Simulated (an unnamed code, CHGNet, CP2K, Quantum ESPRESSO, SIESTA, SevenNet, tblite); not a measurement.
**P2_1/m (COD entry) CsBC2F8, displaced supercell (96 atoms) in tblite**

How near does tblite come to plane waves for P2_1/m (COD entry) CsBC2F8, displaced supercell (96 atoms)?

Program: tblite 0.8.0. Level of theory: the method is named at each step. Results are calculated unless marked as measured.

### Step 1. The structure

The cell holds 96 atoms: 8 Cs, 8 B, 16 C and 64 F. Cell: a = 11.916 Å, b = 15.256 Å, c = 8.300 Å, α = 90.0°, β = 100.5°, γ = 90.0°. It derives from CsBC2F8 (P2_1/m (measured, COD)), repeated 2×2×1. P2_1/m (COD entry) CsBC2F8 (cell 5.958, 7.628, 8.3, 90, 100.5, 90), 2 x 2 x 1 conventional cells; every coordinate displaced by a Gaussian of 0.05 Å. Then every atom was moved at random, 0.05 Å r.m.s. a Cartesian component.

The yardstick, on the same geometry:

```
method                                           : Kohn-Sham DFT, PBE, SSSP efficiency 1.3.0 pseudopotentials, plane waves (Quantum ESPRESSO 7.5); sssp-pbe-1.3.0-efficiency, cutoffs 60/480 Ry, Γ point
r.m.s. force component                           : 2.664 eV/Å
longest force                                    : 18.5 eV/Å
pressure                                         : 6.575 GPa
gap (highest filled to lowest empty level) : 4.784 eV
time                                             : 7.4 min on 4 MPI ranks of Arm Neoverse V2, shared host
CPU time                                         : 29 min
```

### Step 2. GFN1-xTB

Method: GFN1-xTB tight binding, diagonalisation.

Contents of run.py:

```python
import numpy as np
from ase.io import read
from tblite.ase import TBLite

atoms = read("structure.xyz")
atoms.calc = TBLite(method="GFN1-xTB", electronic_temperature=580, accuracy=1.0, max_iterations=250, mixer_damping=0.1, verbosity=1)
energy = atoms.get_potential_energy()
forces = atoms.get_forces()
print(f"energy {energy:.6f} eV")
print("forces (eV/A)")
for i, (a, f) in enumerate(zip(atoms, forces)):
    print(f"{i:4d} {a.symbol:2s} {f[0]:10.5f} {f[1]:10.5f} {f[2]:10.5f}")
stress = -atoms.get_stress(voigt=False) * 160.21766
print("stress (GPa, compression positive)")
for row in stress:
    print(" ".join(f"{x:10.4f}" for x in row))
print("charges (e)")
print(np.array2string(atoms.get_charges(), precision=4, suppress_small=True, max_line_width=110, threshold=100000))
```

Contents of structure.xyz:

```xyz
96
Lattice="11.91600 0.00000 0.00000 0.00000 15.25600 0.00000 -1.51250 0.00000 8.16072" Properties=species:S:1:pos:R:3 pbc="T T T"
Cs 11.53839 1.84948 1.63492
Cs 4.70598 5.73824 6.32129
B 2.88138 1.97703 6.51944
B 1.57111 5.70422 1.61191
C 3.36193 1.83606 4.79720
C 1.26695 5.68927 3.41567
C 1.35344 1.91387 6.79502
C 3.22951 5.80842 1.34995
F 0.60569 3.06386 6.36756
F 3.74863 6.88412 1.94951
F 3.76912 4.75728 1.87558
F 0.63108 0.80811 6.17465
F 2.58453 1.91219 0.00155
F 1.80032 5.77150 8.15917
F 2.23780 1.94026 3.97411
F 2.34354 5.69751 4.19820
F 3.87514 3.00848 4.44041
F 0.38359 6.74300 3.68905
F 0.49847 4.67657 3.77711
F 3.98734 0.87966 4.54609
F 3.38880 3.12977 7.10431
F 1.05483 6.80555 0.96166
F 0.91189 4.58733 1.07134
F 3.51213 0.83038 7.13582
Cs -0.19018 9.44590 1.85934
Cs 4.68678 13.37631 6.32138
B 2.80570 9.56429 6.46101
B 1.71111 13.27104 1.72705
C 3.09935 9.52173 4.86379
C 1.23834 13.31635 3.39323
C 1.32052 9.57741 6.86268
C 3.25104 13.34244 1.27430
F 0.63585 10.56188 6.24344
F 4.01656 14.47154 1.84440
F 3.82787 12.14164 1.81837
F 0.55405 8.50171 6.22377
F 1.01003 9.62120 8.06410
F 1.75108 13.32779 8.11045
F 2.17213 9.68603 4.06543
F 2.23851 13.34488 4.09562
F 3.97391 10.59331 4.46685
F 0.47167 14.38244 3.70758
F 0.49832 12.29634 3.70333
F 4.12657 8.55221 4.43976
F 3.35387 10.64259 7.00671
F 1.04132 14.45430 1.05453
F 0.99897 12.21121 0.99626
F 3.53130 8.37982 7.14879
Cs 5.75775 1.79090 1.73301
Cs 10.47665 5.76631 6.20500
B 8.83757 2.00189 6.48165
B 7.48344 5.81604 1.68731
C 9.21484 2.02706 4.95462
C 7.26251 5.69979 3.28053
C 7.24843 1.93004 6.76785
C 9.18271 5.78736 1.30066
[... 36 atom lines left out ...]
F 9.32924 10.70102 7.02483
F 7.06968 14.55072 1.17767
F 7.06400 12.32075 1.13695
F 9.25593 8.35434 7.13622
```

On the command line:

```
$ OMP_NUM_THREADS=1 python run.py > output.txt
```

Output:

```text
------------------------------------------------------------
  cycle        total energy    energy error   density error
------------------------------------------------------------
      1     -374.8294352770  -3.7550578E+02   6.3296420E-01
      2     -376.2434504442  -1.4140152E+00   5.4887269E-01
      3     -371.6762699181   4.5671805E+00   2.9692475E-01
      4     -377.9116546453  -6.2353847E+00   2.5535973E-01
      5     -12.15187540695   3.6575978E+02   5.7168257E-01
      6     -360.3291557069  -3.4817728E+02   2.9317024E-01
      7     -360.7071749074  -3.7801920E-01   1.5295646E-01
      8     -360.3524936083   3.5468130E-01   1.5238021E-01
      9     -364.0449777546  -3.6924841E+00   1.1429078E-01
     10     -368.1137831943  -4.0688054E+00   9.4203061E-02
     11     -370.3437717310  -2.2299885E+00   8.3193211E-02
     12     -374.5136043388  -4.1698326E+00   5.9118515E-02
     13     -375.3417909369  -8.2818660E-01   5.3037612E-02
     14     -375.9847847433  -6.4299381E-01   4.7840341E-02
     15     -376.7794911428  -7.9470640E-01   4.0618018E-02
     16     -377.8673398750  -1.0878487E+00   2.7997431E-02
     17     -378.4794008512  -6.1206098E-01   1.7145920E-02
     18     -378.5145444992  -3.5143648E-02   1.6096007E-02
     19     -378.7822465049  -2.6770201E-01   6.6934117E-03
     20     -378.7182181308   6.4028374E-02   9.6747925E-03
     21     -378.8362311608  -1.1801303E-01   1.0536005E-03
     22     -378.8356188983   6.1226252E-04   1.0909346E-03
     23     -378.8370388845  -1.4199862E-03   1.6715885E-04
     24     -378.8370426077  -3.7232698E-06   7.1647746E-05
     25     -378.8369251119   1.1749582E-04   3.1201524E-04
     26     -378.8369950569  -6.9945018E-05   1.9603276E-04
     27     -378.8370178155  -2.2758555E-05   1.4315377E-04
     28     -378.8370436758  -2.5860290E-05   1.6414161E-05
     29     -378.8370439735  -2.9775191E-07   5.2353418E-06
------------------------------------------------------------
energy -10308.681044 eV
forces (eV/A)
   0 Cs   -0.01335    0.03555   -0.01338
   1 Cs    0.02957    0.01645    0.02310
   2 B     2.15472   -0.94667   -1.65529
   3 B     0.43400   -0.12457    1.54950
   4 C    -7.37955    7.84417    5.17784
   5 C    -1.21971    0.88775   -3.21833
   6 C    -4.42750    0.37616    0.43047
   7 C    -4.59648   -0.09564    0.06055
   8 F     1.28199   -1.91879    0.39603
   9 F     0.84621    0.55847   -0.68181
  10 F     2.06633   -1.81349    0.40110
  11 F     1.35921    2.03371    1.50019
  12 F     0.18131   -0.55514   -1.78588
  13 F     1.56627    0.48598   -0.11734
  14 F    -0.80920   -1.31074   -0.27836
  15 F    -0.15331    0.47066    0.46721
  16 F     2.49124    1.33017   -0.49965
  17 F     1.17372    0.32864    0.46284
  18 F    -0.11675   -1.46883    0.51535
  19 F     5.47176   -7.45113   -2.92138
  20 F     0.05637    0.03018   -0.16042
  21 F    -0.54354    0.79684    0.22211
  22 F     0.58055    0.03388    0.33173
  23 F    -0.43965    0.48129   -0.24275
[...]
88 F    -1.77452    1.11057   -0.72383
  89 F    -2.18888    2.00690   -1.14827
  90 F    -1.54023   -1.62616   -1.54137
  91 F    -0.67776   -2.79310   -1.24241
  92 F     1.69674    1.74826    0.63440
  93 F    -0.54323    0.76288   -0.56829
  94 F    -3.48812   -5.27597   -2.96503
  95 F     0.51617    1.38944   -1.06432
stress (GPa, compression positive)
    0.6219    -0.0393     0.6198
   -0.0393     0.0379     0.2679
    0.6198     0.2679    -2.3787
charges (e)
[ 0.7756  0.7821  0.5028  0.5098  0.5745  0.5404  0.5571  0.5732 -0.2772 -0.2694 -0.2555 -0.2877 -0.2514
 -0.2685 -0.3314 -0.2641 -0.2805 -0.3052 -0.2578 -0.1833 -0.3796 -0.3929 -0.3869 -0.4254  0.7766  0.784
  0.5082  0.4874  0.5591  0.5938  0.5781  0.563  -0.2806 -0.2874 -0.2905 -0.3305 -0.2021 -0.22   -0.2041
 -0.244  -0.307  -0.2794 -0.2627 -0.2942 -0.3688 -0.4355 -0.4061 -0.4466  0.7839  0.7799  0.5269  0.5214
  0.5511  0.5449  0.5637  0.5672 -0.2449 -0.2517 -0.2926 -0.297  -0.2717 -0.272  -0.3    -0.2707 -0.238
 -0.2806 -0.2756 -0.2859 -0.3661 -0.3408 -0.4289 -0.4198  0.7898  0.78    0.5405  0.5228  0.5653  0.5735
  0.5174  0.5677 -0.2566 -0.2748 -0.3336 -0.3251 -0.2698 -0.2206 -0.2394 -0.1923 -0.3067 -0.3064 -0.334
 -0.2416 -0.3443 -0.4138 -0.3713 -0.4191]
```

Banners, paths, timers and routine set-up lines are dropped from the logs unmarked, and long logs keep their key lines alone; longer cuts are marked.

Compared with the plane-wave run:

| Item | Value |
| --- | --- |
| r.m.s. force component | 2.305 eV/Å |
| r.m.s. difference of force components | 644.9 meV/Å |
| longest difference of force vectors | 2181 meV/Å |
| force difference over r.m.s. force | 24.2 % |
| slope of forces against the reference's | 0.8449 |
| correlation of force components | 0.9767 |
| pressure | -0.573 GPa |
| pressure difference | -7.148 GPa |

Length of the force difference by element (eV/Å):

| element | atoms | mean | most |
| --- | --- | --- | --- |
| B | 8 | 0.68 | 1.4 |
| C | 16 | 1.2 | 2.1 |
| Cs | 8 | 0.25 | 0.45 |
| F | 64 | 1.1 | 2.2 |

Local excerpt of 13 atoms (numbers count through the whole input) about F91, picked at random; x, y, z are measured from there.

| atom | x | y | z | distance (Å) | bonds | Mulliken charge (e) | Fx | Fy | Fz (eV/Å) |
| --- | --- | --- | --- | --- | --- | --- | --- | --- | --- |
| F91 | 0.00 | 0.00 | 0.00 | 0.00 | 3 | -0.33 | -1.54 | -1.63 | -1.54 |
| C78 | 0.76 | 1.04 | -0.56 | 1.41 | 4 | 0.57 | -9.57 | -0.77 | -5.94 |
| F88 | 1.54 | 1.10 | 0.27 | 1.91 | 2 | -0.19 | 13.30 | 0.77 | 9.42 |
| F90 | -0.03 | 2.08 | -0.18 | 2.09 | 3 | -0.31 | -2.19 | 2.01 | -1.15 |
| B76 | 1.09 | 1.04 | -2.18 | 2.65 | 4 | 0.52 | -2.01 | 3.44 | 3.86 |
| F95 | 0.56 | 0.01 | -2.69 | 2.75 | 3 | -0.37 | -3.49 | -5.28 | -2.97 |
| F81 | 0.08 | -1.59 | 2.49 | 2.96 | 2 | -0.26 | -0.38 | -0.52 | 0.75 |
| F41 | -2.53 | -1.71 | 0.64 | 3.12 | 3 | -0.31 | -0.84 | 0.52 | 1.06 |
| F87 | 1.47 | -2.78 | 0.18 | 3.15 | 2 | -0.24 | 1.25 | -0.17 | -0.10 |
| Cs26 | -1.82 | 1.07 | 2.49 | 3.27 | 13 | 0.78 | 0.03 | -0.01 | 0.01 |
| F35 | -2.68 | -0.17 | -2.01 | 3.35 | 2 | -0.29 | 0.00 | 2.00 | -1.35 |
| Cs73 | -0.72 | -2.65 | -2.07 | 3.44 | 13 | 0.79 | 0.04 | -0.06 | 0.00 |
| F94 | 0.57 | 2.24 | -2.65 | 3.52 | 3 | -0.41 | -0.54 | 0.76 | -0.57 |

Atoms are counted from 1 here, from 0 in the log.

Forces lie 24 % from the reference's.

### Step 3. Summary of results

- force difference from the reference: tblite GFN1-xTB, 24 %

What this shows: Tight binding differs by 24 % (tblite GFN1-xTB); it is another model, with fitted parameters of its own, and the xTB methods hold dispersion. Its pressure misses by -7.1 GPa. Periodic xTB results under one method name differ between programs and library versions. The reference's pressure holds the uncorrected Pulay stress of its 60 Ry basis, so small pressure differences, and their order, may be the reference's own error. In our tests on small cells the SSSP efficiency potentials stood apart from two norm-conserving sets, for C–F bonds most and for P–O bonds less, so differences between them and other runs here needn't be the other run's error. The published positions, changed by the recipe (random displacements or longer bonds to H), lie far from the minimum at this level of theory. The reference's pressure of 6.6 GPa belongs to a cell and atoms that aren't relaxed at this level. The electronic-structure runs sample only Γ, in a cell whose shortest periodic width is 8 Å. Spin–orbit coupling is left out, which matters for the levels of the heavy elements.

[Also dropped from logs without a mark: logging warnings of Python, and SIESTA's first energy breakdown and zero terms.]

[Logs are printed without paths, hosts, clocks, repeated set-up lines and the standing remarks that a program may print on its own settings, such as how far it seeks lower states.]

[Hosts, paths, dates, database ids (printed as entryN), source tags and the programs' standing remarks are cut or masked in the printed files.]
